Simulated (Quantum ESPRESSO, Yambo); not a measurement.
A series of runs on SiC (P6_3mc).

The structure is hexagonal, space group P6_3mc (No. 186). The conventional cell has a = 3.074 Å, b = 3.074 Å, c = 5.045 Å, α = 90.00°, β = 90.00°, γ = 120.00°. Nearest to Si lie 4 C at 1.88 to 1.90 Å. C has 4 Si at 1.88 to 1.90 Å nearest. Farther neighbours are not listed.

```xyz
4
Lattice="3.0735 0.0000 0.0000 -1.5368 2.6617 0.0000 0.0000 0.0000 5.0452" Properties=species:S:1:pos:R:3 pbc="T T T"
Si    0.0000    1.7745    2.5206
Si    1.5368    0.8872    5.0432
C     0.0000    1.7745    4.4166
C     1.5368    0.8872    1.8940
```

The cell and positions are those that the Materials Project relaxed with its own functionals (PBE, PBE+U or r2SCAN), kept fixed.

G0W0 on PBE (3×3×4 mesh, Godby-Needs plasmon pole) with the screening cutoff raised and the other setting held. Program: Yambo 5.3.0.

| run | 1000 × cutoff^(−3/2) (eV^(−3/2)) | G0W0 gap (eV) |
| --- | --- | --- |
| 131 bands, screening to 442.2 eV | 0.1075 | 2.958 |
| 131 bands, screening to 353.7 eV | 0.1503 | 2.957 |
| 131 bands, screening to 142.9 eV | 0.5854 | 2.896 |
| 131 bands, screening to 88.4 eV | 1.203 | 2.726 |

Fit the values against 1000 × cutoff^(−3/2) by a straight line and predict the withheld run, 131 bands, screening to 285.7 eV (1000 × cutoff^(−3/2) = 0.2071). How good is the prediction?

Least squares: the means are x = 0.5116 and y = 2.884 eV; Σ(x − x̄)(y − ȳ) = -0.1648 and Σ(x − x̄)² = 0.7775, so the slope is -0.212.

G0W0: 2.993 −0.2120 x eV, with an r.m.s. residual of 0.016 eV. It predicts 2.949 eV; the run gave 2.953 eV, a miss of +0.004 eV, 2 % of the range of the series. The miss is well under the scatter of the fit, which is partly luck.

With all rows in place the slope between neighbours lies between -0.2755 and -0.04314, so the series is no line and its intercept is not to be trusted; the two rows nearest to it give 2.963 eV.

Bands and cutoff are coupled, so one setting never gives the basis limit.

Limits: not at the basis limit; coarse k mesh.

Measured cost of this study's runs, whether or not they are used above (PBE, SiC, 4 atoms, cutoff 74 Ry), all on 4 MPI ranks of Arm Neoverse V1, shared host:

| program | run | k-mesh | bands | wall time |
| --- | --- | --- | --- | --- |
| Quantum ESPRESSO's pw.x | SCF | 6×6×4 | – | 5.1 s |
| Quantum ESPRESSO's pw.x | states at fixed density | 3×3×4 | 495 | 81 s |

Each time is that of one step. Some steps read the files of earlier runs, which need not all be listed here.

[Paths, hosts, dates, memory and timing lines, banners, echoed tables and standing remarks are left out of the program output.]

[Logs are printed without paths, hosts, clocks, repeated set-up lines and the standing remarks that a program may print on its own settings, such as how far it seeks lower states.]

[Runs of the session that timed out or met a known fault of the program may be left out.]

[Hosts, paths, dates, database ids (printed as entryN), source tags and the programs' standing remarks are cut or masked in the printed files.]

[This study's Quantum ESPRESSO runs used version 7.5.]
